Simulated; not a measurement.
**Charge state 0 of P_S in ZnS (F-43m)**

How does the lattice of ZnS (F-43m) respond to P_S at charge 0, and which states lie at the filling edge? The model is a cell of 54 host atoms with 1 S taken out and 1 P put in.

Calculated with an electronic-structure code; plane-wave PAW DFT, r2SCAN; relaxation and single points of a defect supercell.

## 1. The starting structure

The cell holds 54 atoms: 27 Zn, 26 S and 1 P. Its edges and angles: a = 11.435 Å, b = 11.435 Å, c = 11.435 Å, α = 60.0°, β = 60.0°, γ = 60.0°. It derives from ZnS (space group F-43m). Nearest the centre at fractional (0.250, 0.583, 0.583): P10 at 0.00 Å, Zn35 at 2.33 Å, Zn17 at 2.33 Å, Zn29 at 2.33 Å, Zn33 at 2.33 Å, S16 at 3.81 Å, S12 at 3.81 Å, S52 at 3.81 Å.

The host's dielectric constants go in as inputs: 6.09 for the electrons alone, 9.21 with the ions, computed on the host (DFPT, PBEsol, on the r2SCAN cell), and a cell off the functional's own equilibrium shifts the ionic part.

The cell's shortest repeat is 11.4 Å.

The run is spin-polarised, with the moment locked to 1 μB.

## 2. Relaxing the atoms, r2SCAN

Random displacements of about 0.05 Å break the site symmetry at the start, so that the relaxation can reach a distorted minimum if there is one. Forces are taken at one point at (¼, ¼, ¼). The electron count is odd, so at least one spin is unpaired; this run locks the moment at 1 μB.

Contents of q0_M1.relax/input.yaml:

```yaml
crystal:
  lattice:
    - [0.0, 8.08548368, 8.08548368]
    - [8.08548368, 0.0, 8.08548368]
    - [8.08548368, 8.08548368, 0.0]
  atoms:
    - { symbol: Zn, position: [0.0, 0.0, 0.0] }
    - { symbol: S, position: [0.25, 0.25, 0.25] }
    - { symbol: Zn, position: [0.0, 0.0, 0.33333333] }
    - { symbol: S, position: [0.25, 0.25, 0.58333333] }
    - { symbol: Zn, position: [0.0, 0.0, 0.66666667] }
    - { symbol: S, position: [0.25, 0.25, 0.91666667] }
    - { symbol: Zn, position: [0.0, 0.33333333, 0.0] }
    - { symbol: S, position: [0.25, 0.58333333, 0.25] }
    - { symbol: Zn, position: [0.0, 0.33333333, 0.33333333] }
    - { symbol: P, position: [0.25, 0.58333333, 0.58333333] }
    - { symbol: Zn, position: [0.0, 0.33333333, 0.66666667] }
    - { symbol: S, position: [0.25, 0.58333333, 0.91666667] }
    - { symbol: Zn, position: [0.0, 0.66666667, 0.0] }
    - { symbol: S, position: [0.25, 0.91666667, 0.25] }
    - { symbol: Zn, position: [0.0, 0.66666667, 0.33333333] }
    - { symbol: S, position: [0.25, 0.91666667, 0.58333333] }
    - { symbol: Zn, position: [0.0, 0.66666667, 0.66666667] }
    - { symbol: S, position: [0.25, 0.91666667, 0.91666667] }
    - { symbol: Zn, position: [0.33333333, 0.0, 0.0] }
    - { symbol: S, position: [0.58333333, 0.25, 0.25] }
    - { symbol: Zn, position: [0.33333333, 0.0, 0.33333333] }
    - { symbol: S, position: [0.58333333, 0.25, 0.58333333] }
    - { symbol: Zn, position: [0.33333333, 0.0, 0.66666667] }
    - { symbol: S, position: [0.58333333, 0.25, 0.91666667] }
    - { symbol: Zn, position: [0.33333333, 0.33333333, 0.0] }
    - { symbol: S, position: [0.58333333, 0.58333333, 0.25] }
    - { symbol: Zn, position: [0.33333333, 0.33333333, 0.33333333] }
    - { symbol: S, position: [0.58333333, 0.58333333, 0.58333333] }
    - { symbol: Zn, position: [0.33333333, 0.33333333, 0.66666667] }
    - { symbol: S, position: [0.58333333, 0.58333333, 0.91666667] }
    - { symbol: Zn, position: [0.33333333, 0.66666667, 0.0] }
    - { symbol: S, position: [0.58333333, 0.91666667, 0.25] }
    - { symbol: Zn, position: [0.33333333, 0.66666667, 0.33333333] }
    - { symbol: S, position: [0.58333333, 0.91666667, 0.58333333] }
    - { symbol: Zn, position: [0.33333333, 0.66666667, 0.66666667] }
    - { symbol: S, position: [0.58333333, 0.91666667, 0.91666667] }
    - { symbol: Zn, position: [0.66666667, 0.0, 0.0] }
    - { symbol: S, position: [0.91666667, 0.25, 0.25] }
    - { symbol: Zn, position: [0.66666667, 0.0, 0.33333333] }
    - { symbol: S, position: [0.91666667, 0.25, 0.58333333] }
    - { symbol: Zn, position: [0.66666667, 0.0, 0.66666667] }
    - { symbol: S, position: [0.91666667, 0.25, 0.91666667] }
    - { symbol: Zn, position: [0.66666667, 0.33333333, 0.0] }
    - { symbol: S, position: [0.91666667, 0.58333333, 0.25] }
    - { symbol: Zn, position: [0.66666667, 0.33333333, 0.33333333] }
    - { symbol: S, position: [0.91666667, 0.58333333, 0.58333333] }
    - { symbol: Zn, position: [0.66666667, 0.33333333, 0.66666667] }
    - { symbol: S, position: [0.91666667, 0.58333333, 0.91666667] }
    - { symbol: Zn, position: [0.66666667, 0.66666667, 0.0] }
    - { symbol: S, position: [0.91666667, 0.91666667, 0.25] }
    - { symbol: Zn, position: [0.66666667, 0.66666667, 0.33333333] }
    - { symbol: S, position: [0.91666667, 0.91666667, 0.58333333] }
    - { symbol: Zn, position: [0.66666667, 0.66666667, 0.66666667] }
    - { symbol: S, position: [0.91666667, 0.91666667, 0.91666667] }
  host:
    repeats: [3, 3, 3]
    atoms:
      - { symbol: Zn, position: [0.0, 0.0, 0.0] }
      - { symbol: S, position: [0.75, 0.75, 0.75] }
basis:
  ecutwfc: 500
  xc_grid: 2
hamiltonian:
  xc: r2scan
  pseudopotentials: { kind: paw, paw: { folder: soft_1 } }
kpoints:
  mp_grid: { grid: [1, 1, 1], shift: [0.25, 0.25, 0.25] }
magnetization:
  spin_polarized: true
  initial_magnetization: 1
  spin_locking: { lock_magnetization: hard }
scf:
  occupations: { method: fixed }
  max_iter: 60
output:
  forces: true
  charged_corrections:
    epsilon: 6.09
    static_epsilon: 9.21
    defect_position: [0.25, 0.583333, 0.583333]
relax:
  f_tol: 0.02
  max_steps: 80
  random_displacement: { amplitude: 0.05, seed: 5976 }
checkpoint:
  write: "../q0_M1.relax.run"
  compress: false
  write_wavefunctions: true
  write_every: 100000
```

Started as:

```
dft run input.yaml --threads 4 --pin off --max-ram 15073MiB --backend cpu --events-out ev --progress --plain --runs-dir out
```

Numbers of over 12 decimals in the logs are rounded to 6 here.

What it wrote:

```text
[... repeated set-up lines and file paths are left out, and long positions are rounded to six places ...]
Warning: This run holds its total moment fixed (magnetization.spin_locking.lock_magnetization: hard) and mixes its density by anderson or broyden (scf.mixing.algorithm, typed or taken by auto). [...]
Engine: dft, aarch64-unknown-linux-gnu
Pseudopotentials: kind: paw
Pseudopotential: Zn, paw, valence charge 12, recommended cutoff 500 eV (meta_gga), soft_1/Zn.paw
Pseudopotential: S, paw, valence charge 6, recommended cutoff 500 eV (meta_gga), soft_1/S.paw
Pseudopotential: P, paw, valence charge 5, recommended cutoff 500 eV (meta_gga), soft_1/P.paw
Functional definition: r2SCAN
  parameter k0 = 0.174
  parameter k1 = 0.065
  parameter a1 = 4.9479
  exchange = r2scan_x(k0 = k0, k1 = k1, a1 = a1)
  correlation = r2scan_c
Crystal: 54 atoms, lattice volume = 1057.178 Å³
Basis set: ecut = 500 eV, 26813 PW (Γ), exchange–correlation on 180×180×180 points (8 copies of the dense FFT grid, shifted against one another)
Bands: 297, of which v1, the nominal top of the filled ones, is band 243 counted from 1 (242 counted from 0)
Symmetry: 1 space group operations
k-points: 1
Non-local potential: Zn, projectors of the file, l = 0: 2, l = 1: 2, l = 2: 3, l = 3: 1
Non-local potential: S, projectors of the file, l = 0: 2, l = 1: 2, l = 2: 1
Non-local potential: P, projectors of the file, l = 0: 2, l = 1: 2, l = 2: 1
PAW form: soft (Blöchl's): semilocal exchange-correlation on the pseudo side does not see the compensation charge
PAW frozen core: Zn, regenerated for the run's functional (the file was generated under x = pbe(κ = 0.804, μ = 0.219515), c = pbe(β = 0.066725))
PAW frozen core: S, regenerated for the run's functional (the file was generated under x = pbe(κ = 0.804, μ = 0.219515), c = pbe(β = 0.066725))
PAW frozen core: P, regenerated for the run's functional (the file was generated under x = pbe(κ = 0.804, μ = 0.219515), c = pbe(β = 0.066725))
PAW one-centre angular grid: Zn, 590 points (default); XC on 160 Gauss nodes
PAW one-centre angular grid: S, 302 points (default); XC on 160 Gauss nodes
PAW one-centre angular grid: P, 302 points (default); XC on 160 Gauss nodes
Initial density: superposition of atomic densities (chi_scale 0.1, normalization cell, long waves kept (reshape's long-wave potential 0.14 eV rms))
Starting moments: Σ|m| = 1 μB on 54 of 54 sites
Initial wavefunctions: pseudopotential atomic-orbital guess
Functional: x = r2scan, c = r2scan; τ floored in thin density (d = 2e-4 eV/Å³)
SCF iter   1: F=—  HF=-114153.047433 eV  |F-HF|=—  |Δ(HF+E_count)|=         —  Δρ=2.69e-2 (↑2.58e-2 ↓2.69e-2)  dr2=2.19e1  dr2_τ=1.09e-1  dr2_m=1.51e-2  M=1.000 μB ∫|m|=1.031 μB  β_m=1.20  ethr=3.10e-3  ⟨swp⟩=5.0  Hψ=2172  notcnv=0  defer=98
preconditioner: auto → Resta (q_TF=auto, 2.396 Å⁻¹)  ε∞=5.5  [insulator: Δε(μ)=0.003 eV  Ē_g=11.838 eV  n_scr=258 (ndim 8)  ℏωp=25.2 eV  f_vac=0.000  ε∞_Penn≈5.5]
spin=Collinear: Resta preconditioning applied to the charge; magnetization (m = ρ↑ − ρ↓) channel mixes plain (no charge-response kernel on spin).
SCF iter   2: F=—  HF=-114150.971496 eV  |F-HF|=—  |Δ(HF+E_count)|=    2.08e0  Δρ=1.57e-2 (↑1.57e-2 ↓1.53e-2)  dr2=8.85e0  dr2_τ=1.22e-2  dr2_m=6.23e-3  M=1.000 μB ∫|m|=1.183 μB  β_m=1.20  ethr=3.10e-3  ⟨swp⟩=3.0  Hψ=1088  notcnv=0  defer=104  κ⁻¹=1.0e0(r=1)
SCF iter   3: F=—  HF=-114150.553634 eV  |F-HF|=—  |Δ(HF+E_count)|=   4.18e-1  Δρ=6.04e-3 (↑5.58e-3 ↓6.04e-3)  dr2=1.33e0  dr2_τ=3.93e-3  dr2_m=1.25e-2  M=1.000 μB ∫|m|=1.274 μB  β_m=1.20  ethr=1.83e-3  ⟨swp⟩=3.0  Hψ=939  notcnv=0  defer=105  κ⁻¹=4.3e-2(r=2)
SCF iter   4: F=—  HF=-114150.545513 eV  |F-HF|=—  |Δ(HF+E_count)|=   8.12e-3  Δρ=3.63e-3 (↑3.63e-3 ↓3.55e-3)  dr2=5.70e-1  dr2_τ=1.20e-3  dr2_m=8.68e-4  M=1.000 μB ∫|m|=1.191 μB  β_m=1.20  ethr=2.74e-4  ⟨swp⟩=2.5  Hψ=1089  notcnv=0  defer=104  κ⁻¹=1.4e-2(r=3)
SCF iter   5: F=—  HF=-114150.586546 eV  |F-HF|=—  |Δ(HF+E_count)|=   4.10e-2  Δρ=1.42e-3 (↑1.42e-3 ↓1.34e-3)  dr2=7.22e-2  dr2_τ=2.90e-4  dr2_m=1.84e-3  M=1.000 μB ∫|m|=1.167 μB  β_m=1.20  ethr=1.18e-4  ⟨swp⟩=3.0  Hψ=933  notcnv=0  defer=105  κ⁻¹=4.1e-3(r=4)
SCF iter   6: F=—  HF=-114150.606558 eV  |F-HF|=—  |Δ(HF+E_count)|=   2.00e-2  Δρ=1.09e-3 (↑8.59e-4 ↓1.09e-3)  dr2=3.26e-2  dr2_τ=1.05e-4  dr2_m=4.51e-4  M=1.000 μB ∫|m|=1.162 μB  β_m=1.20  ethr=1.49e-5  ⟨swp⟩=3.0  Hψ=935  notcnv=0  defer=105  κ⁻¹=6.1e-4(r=5)
SCF iter   7: F=—  HF=-114150.608221 eV  |F-HF|=—  |Δ(HF+E_count)|=   1.66e-3  Δρ=7.27e-4 (↑5.79e-4 ↓7.27e-4)  dr2=1.91e-2  dr2_τ=3.97e-5  dr2_m=2.03e-4  M=1.000 μB ∫|m|=1.168 μB  β_m=1.20  ethr=6.72e-6  ⟨swp⟩=3.0  Hψ=1151  notcnv=0  defer=105  κ⁻¹=2.6e-4(r=6)
SCF iter   8: F=—  HF=-114150.607978 eV  |F-HF|=—  |Δ(HF+E_count)|=   2.43e-4  Δρ=4.39e-4 (↑3.32e-4 ↓4.39e-4)  dr2=9.46e-3  dr2_τ=6.88e-6  dr2_m=5.35e-5  M=1.000 μB ∫|m|=1.174 μB  β_m=1.20  ethr=3.94e-6  ⟨swp⟩=3.0  Hψ=1393  notcnv=0  defer=105  κ⁻¹=4.8e-5(r=7)
SCF iter   9: F=—  HF=-114150.607120 eV  |F-HF|=—  |Δ(HF+E_count)|=   8.58e-4  Δρ=2.06e-4 (↑2.06e-4 ↓1.85e-4)  dr2=2.44e-3  dr2_τ=4.08e-6  dr2_m=3.11e-5  M=1.000 μB ∫|m|=1.167 μB  β_m=1.20  ethr=1.95e-6  ⟨swp⟩=3.0  Hψ=1465  notcnv=0  defer=105  κ⁻¹=2.8e-5(r=8)
SCF iter  10: F=—  HF=-114150.606545 eV  |F-HF|=—  |Δ(HF+E_count)|=   5.75e-4  Δρ=1.73e-4 (↑9.22e-5 ↓1.73e-4)  dr2=5.46e-4  dr2_τ=2.54e-6  dr2_m=7.54e-5  M=1.000 μB ∫|m|=1.169 μB  β_m=1.20  ethr=5.03e-7  ⟨swp⟩=2.5  Hψ=1169  notcnv=0  defer=105  κ⁻¹=3.4e-5(r=8)
SCF iter  11: F=—  HF=-114150.607234 eV  |F-HF|=—  |Δ(HF+E_count)|=   6.89e-4  Δρ=1.67e-4 (↑5.39e-5 ↓1.67e-4)  dr2=4.66e-4  dr2_τ=1.37e-6  dr2_m=6.01e-5  M=1.000 μB ∫|m|=1.171 μB  β_m=1.20  ethr=1.13e-7  ⟨swp⟩=3.5  Hψ=1416  notcnv=0  defer=105  κ⁻¹=9.3e-5(r=8)
SCF iter  12: F=—  HF=-114150.607545 eV  |F-HF|=—  |Δ(HF+E_count)|=   3.12e-4  Δρ=1.45e-4 (↑5.00e-5 ↓1.45e-4)  dr2=3.73e-4  dr2_τ=1.05e-6  dr2_m=4.17e-5  M=1.000 μB ∫|m|=1.170 μB  β_m=1.20  ethr=9.62e-8  ⟨swp⟩=3.0  Hψ=1387  notcnv=0  defer=105  κ⁻¹=2.2e-5(r=8)
SCF iter  13: F=—  HF=-114150.607854 eV  |F-HF|=—  |Δ(HF+E_count)|=   3.08e-4  Δρ=1.14e-4 (↑4.89e-5 ↓1.14e-4)  dr2=2.54e-4  dr2_τ=7.12e-7  dr2_m=2.40e-5  M=1.000 μB ∫|m|=1.168 μB  β_m=1.20  ethr=7.69e-8  ⟨swp⟩=3.0  Hψ=1413  notcnv=0  defer=105  κ⁻¹=9.9e-5(r=8)
SCF iter  14: F=—  HF=-114150.608117 eV  |F-HF|=—  |Δ(HF+E_count)|=   2.63e-4  Δρ=7.05e-5 (↑4.17e-5 ↓7.05e-5)  dr2=1.19e-4  dr2_τ=2.79e-7  dr2_m=6.82e-6  M=1.000 μB ∫|m|=1.169 μB  β_m=1.20  ethr=5.24e-8  ⟨swp⟩=3.5  Hψ=1630  notcnv=0  defer=105  κ⁻¹=2.6e-4(r=8)
[...]
SCF iter   6: F=—  HF=-114151.256553 eV  |F-HF|=—  |Δ(HF+E_count)|=   7.29e-5  Δρ=3.67e-5 (↑3.46e-5 ↓3.67e-5)  dr2=5.15e-5  dr2_τ=1.71e-7  dr2_m=1.11e-6  M=1.000 μB ∫|m|=1.173 μB  β_m=1.20  ethr=3.17e-8  ⟨swp⟩=2.5  Hψ=937  notcnv=0  defer=100  κ⁻¹=5.9e-4(r=5)
SCF iter   7: F=—  HF=-114151.257205 eV  |F-HF|=—  |Δ(HF+E_count)|=   6.52e-4  Δρ=2.18e-5 (↑2.04e-5 ↓2.18e-5)  dr2=2.42e-5  dr2_τ=4.39e-8  dr2_m=1.66e-7  M=1.000 μB ∫|m|=1.173 μB  β_m=1.20  ethr=1.06e-8  ⟨swp⟩=3.0  Hψ=978  notcnv=0  defer=101  κ⁻¹=1.6e-4(r=6)
SCF iter   8: F=—  HF=-114151.257208 eV  |F-HF|=—  |Δ(HF+E_count)|=   3.28e-6  Δρ=1.08e-5 (↑1.08e-5 ↓9.97e-6)  dr2=5.89e-6  dr2_τ=1.25e-8  dr2_m=6.54e-8  M=1.000 μB ∫|m|=1.173 μB  β_m=1.20  ethr=4.98e-9  ⟨swp⟩=3.0  Hψ=1159  notcnv=0  defer=101  κ⁻¹=4.0e-5(r=7)
SCF iter   9: F=—  HF=-114151.257208 eV  |F-HF|=—  |Δ(HF+E_count)|=   9.74e-8  Δρ=5.03e-6 (↑5.03e-6 ↓4.08e-6)  dr2=7.98e-7  dr2_τ=4.22e-9  dr2_m=6.07e-8  M=1.000 μB ∫|m|=1.173 μB  β_m=1.20  ethr=1.21e-9  ⟨swp⟩=3.0  Hψ=1166  notcnv=0  defer=101  κ⁻¹=1.4e-5(r=8)
SCF iter  10: F=—  HF=-114151.257209 eV  |F-HF|=—  |Δ(HF+E_count)|=   5.40e-7  Δρ=4.08e-6 (↑2.52e-6 ↓4.08e-6)  dr2=4.66e-7  dr2_τ=1.33e-9  dr2_m=2.22e-8  M=1.000 μB ∫|m|=1.173 μB  β_m=1.20  ethr=1.65e-10  ⟨swp⟩=3.0  Hψ=1180  notcnv=0  defer=101  κ⁻¹=6.6e-6(r=8)
SCF iter  11: F=—  HF=-114151.257209 eV  |F-HF|=—  |Δ(HF+E_count)|=   1.03e-7  Δρ=3.20e-6 (↑2.34e-6 ↓3.20e-6)  dr2=3.15e-7  dr2_τ=8.15e-10  dr2_m=8.37e-9  M=1.000 μB ∫|m|=1.173 μB  β_m=1.20  ethr=9.61e-11  ⟨swp⟩=3.0  Hψ=930  notcnv=0  defer=101  κ⁻¹=3.8e-6(r=8)
SCF iter  12: F=—  HF=-114151.257209 eV  |F-HF|=—  |Δ(HF+E_count)|=   1.20e-7  Δρ=1.21e-6 (↑1.17e-6 ↓1.21e-6)  dr2=4.41e-8  dr2_τ=2.52e-10  dr2_m=2.06e-9  M=1.000 μB ∫|m|=1.173 μB  β_m=1.20  ethr=2.06e-11  ⟨swp⟩=3.0  Hψ=2487  notcnv=0  κ⁻¹=1.7e-5(r=8)
SCF iter  13: F=—  HF=-114151.257209 eV  |F-HF|=—  |Δ(HF+E_count)|=   7.68e-9  Δρ=8.12e-7 (↑6.26e-7 ↓8.12e-7)  dr2=2.05e-8  dr2_τ=7.66e-11  dr2_m=1.23e-9  M=1.000 μB ∫|m|=1.173 μB  β_m=1.20  ethr=9.10e-12  ⟨swp⟩=4.0  Hψ=1951  notcnv=0  κ⁻¹=7.0e-5(r=8)
SCF iter  14: F=-114151.257209 eV  HF=-114151.257209 eV  |F-HF|=4.83e-9  |Δ(HF+E_count)|=   5.34e-9  Δρ=4.51e-7 (↑3.31e-7 ↓4.51e-7)  dr2=6.61e-9  dr2_τ=1.93e-11  dr2_m=4.01e-10  M=1.000 μB ∫|m|=1.173 μB  ethr=4.23e-12  ⟨swp⟩=4.0  Hψ=1973  notcnv=0
SCF 6 converged in 14 iterations: F = -114151.257209 eV  dr2 = 6.61e-9
relax step   6: F+E_penalty+E_count = -114151.25720904 eV  Δ(F+E_penalty+E_count) = -8.300e-3 eV  max|allowed force component| = 1.757e-2 eV/Å  Δτ_max = 0.0323 Å  (14 SCF iters, accepted)
NSCF: frozen V_eff on 1 k-points
the band table was solved once a step of the walk had ended and its energy, with any forces and stress, was formed, with the checks that follow a solve (2585 applications of the Hamiltonian). They found nothing against the state; [...]
iter 1 solved again at ethr=1.36e-12 eV; its pass at ethr=3.10e-3 eV (dr2=6.60e-9 eV) is discarded
SCF iter   1: F=—  HF=-114151.257209 eV  |F-HF|=—  |Δ(HF+E_count)|=         —  Δρ=4.52e-7 (↑3.30e-7 ↓4.52e-7)  dr2=6.59e-9  dr2_τ=1.93e-11  dr2_m=4.02e-10  M=1.000 μB ∫|m|=1.173 μB  β_m=1.20  ethr=1.36e-12  ⟨swp⟩=2.0  Hψ=2134  notcnv=0
SCF iter   2: F=-114151.257209 eV  HF=-114151.257209 eV  |F-HF|=1.16e-9  |Δ(HF+E_count)|=   2.07e-9  Δρ=3.84e-7 (↑2.59e-7 ↓3.84e-7)  dr2=5.57e-9  dr2_τ=9.30e-12  dr2_m=1.32e-10  M=1.000 μB ∫|m|=1.173 μB  ethr=1.36e-12  ⟨swp⟩=3.0  Hψ=1520  notcnv=0
SCF 7 converged in 2 iterations: F = -114151.257209 eV  dr2 = 5.57e-9
NSCF: frozen V_eff on 1 k-points
the band table was solved once a step of the walk had ended and its energy, with any forces and stress, was formed, with the checks that follow a solve (1814 applications of the Hamiltonian). They found nothing against the state; [...]
SCF converged after 2 iterations
Stability not checked: this state was not tested for a lower state beside it, because the mixer in use, unlike msr1, does not test its closes by its own steps (another_mixer; see scf.mixing.algorithm and scf.lower_state_search)
Magnetization: 1.0000 μB (243.0000 up, 242.0000 down)
Absolute magnetization: 1.1803 μB (∫|ρ↑−ρ↓|, with the PAW one-centre terms)
Spin contamination: 0.0049 ħ² per cell (⟨S²⟩ above its minimum at these occupations)
Per-site moments (μB) at R_I (Å): [(0.000120833, 0.959716), (0.00170938, 0.960913), (0.00090332, 0.959025), [... 51 left out ...]
Free energy (F): -114151.257209 eV
Harris-Foulkes:  -114151.257209 eV  (|F-HF|=1.16e-9)
Internal energy: -114151.257209 eV  (E = F + TS)
E sigma→0 (E₀):  -114151.257209 eV
Fermi energy:    5.812524 (↑ 5.755334, ↓ 5.812524) eV
--- Per-component energies (eV) ---
  E_band       = -32.518311
  E_kinetic    = 6772.515259
  E_local      = -61258.560054  (includes V_loc(G=0)·N_el)
  E_nonlocal   = 23235.077725
  E_hartree    = 23427.759851
  E_xc         = -4142.279355
  E_vxc        = -3771.195202  (∫ρ·V_xc dr)
  E_paw        = -68348.203004  (= ΣΔE_a)
  E_vpaw       = -12048.639204  (= ΣTr[D̂ρ^β])
  E_aug_tail   = 0.001853  (compensation charges beyond the density's cutoff)
  E_vtau       = 182.762337  (kinetic-family band-sum trace: ∫τ·v_τ [+ j·A + Jᵃ·Aᵃ] dr)
  E_ewald      = -33829.694052
  E_core_change = -7.875432  (= ΣΔE_core)
  E_smearing   = -0.000000  (= −TS)
  E_closure    = -0.000000  (closes the sum)
  Σ components = -114151.257209   (vs F -114151.257209, Δ=0.00e0)
--- Forces (eV/Å), atoms counted from 1 ---
  atom   1  Zn    -0.00142063     0.00122405     0.00182321
  atom   2  S      0.01356575    -0.00105397     0.01140073
  [... 7 atoms left out ...]
  atom  10  P      0.00603260    -0.01020708    -0.01393724
  [... 1 atom left out ...]
  atom  12  S      0.00220560     0.00820520    -0.00778990
  [... 3 atoms left out ...]
  atom  16  S     -0.00795677     0.00152100     0.00108023
  atom  17  Zn    -0.01264459    -0.00049235    -0.00080998
  [... 10 atoms left out ...]
  atom  28  S      0.00678885     0.00393686     0.01036776
  atom  29  Zn    -0.00589273    -0.00067168    -0.00518826
  [... 3 atoms left out ...]
  atom  33  Zn    -0.00721946    -0.00176413     0.00247096
  [... 1 atom left out ...]
  atom  35  Zn     0.00696911     0.00659896     0.01247213
  [... 12 atoms left out ...]
  atom  48  S      0.00542378     0.00753769    -0.00190714
  [... 3 atoms left out ...]
  atom  52  S      0.00313355    -0.00810474     0.00440579
  [... 2 atoms left out ...]
  max |Σ_I F_I| component: 8.63e-4 eV/Å
--- Band table (eV) ---
  k-point 0 ↑: bands = ["-8.0612", "-7.6826", "-7.5040", "-7.4948", [... 289 left out ...] "12.7610", "12.8875", "12.9022", "12.9301"]
  k-point 0 ↓: bands = ["-8.0425", "-7.6621", "-7.4746", "-7.4653", [... 289 left out ...] "12.7797", "12.9020", "12.9119", "12.9528"]
--- Relaxed structure (6 steps of the walk, 4 accepted, 0 SCFs on fresh bases) ---
  F+E_penalty+E_count = -114151.25720904 eV   max|allowed force component| = 1.757e-2 eV/Å
  atoms:
    - { symbol: Zn, position: [0.001013, -0.000493, -0.000767] }
    - { symbol: S, position: [0.249480, 0.250836, 0.250770] }
    [... 7 atoms left out ...]
    - { symbol: P, position: [0.255086, 0.582308, 0.582068] }
    [... 1 atom left out ...]
    - { symbol: S, position: [0.251626, 0.583718, 0.917031] }
    [... 3 atoms left out ...]
    - { symbol: S, position: [0.251489, 0.917350, 0.583612] }
    - { symbol: Zn, position: [-0.003232, 0.665210, 0.664855] }
    [... 10 atoms left out ...]
    - { symbol: S, position: [0.585091, 0.583542, 0.583359] }
    - { symbol: Zn, position: [0.324380, 0.336323, 0.671788] }
    [... 3 atoms left out ...]
    - { symbol: Zn, position: [0.324220, 0.672259, 0.336050] }
    [... 1 atom left out ...]
    - { symbol: Zn, position: [0.333330, 0.665025, 0.664877] }
    [... 12 atoms left out ...]
    - { symbol: S, position: [0.919042, 0.582679, 0.915512] }
    [... 3 atoms left out ...]
    - { symbol: S, position: [0.919013, 0.915787, 0.582488] }
    [... 2 atoms left out ...]
```

The job ended after 10 min (4 threads of Arm Neoverse V1, shared host; peak memory 4.9 GiB).

(Part 1 of 2 ends here.)

[Logs are printed without paths, hosts, clocks, repeated set-up lines and the standing remarks that a program may print on its own settings, such as how far it seeks lower states.]

[Hosts, paths, dates, database ids (printed as entryN), source tags and the programs' standing remarks are cut or masked in the printed files.]

[A defect's name tells the site on which it was built; relaxed atoms can leave that site.]

[For some hosts the program warned that the k-mesh of the response run may be too coarse for force constants and the static dielectric constant; such warnings are not shown here.]
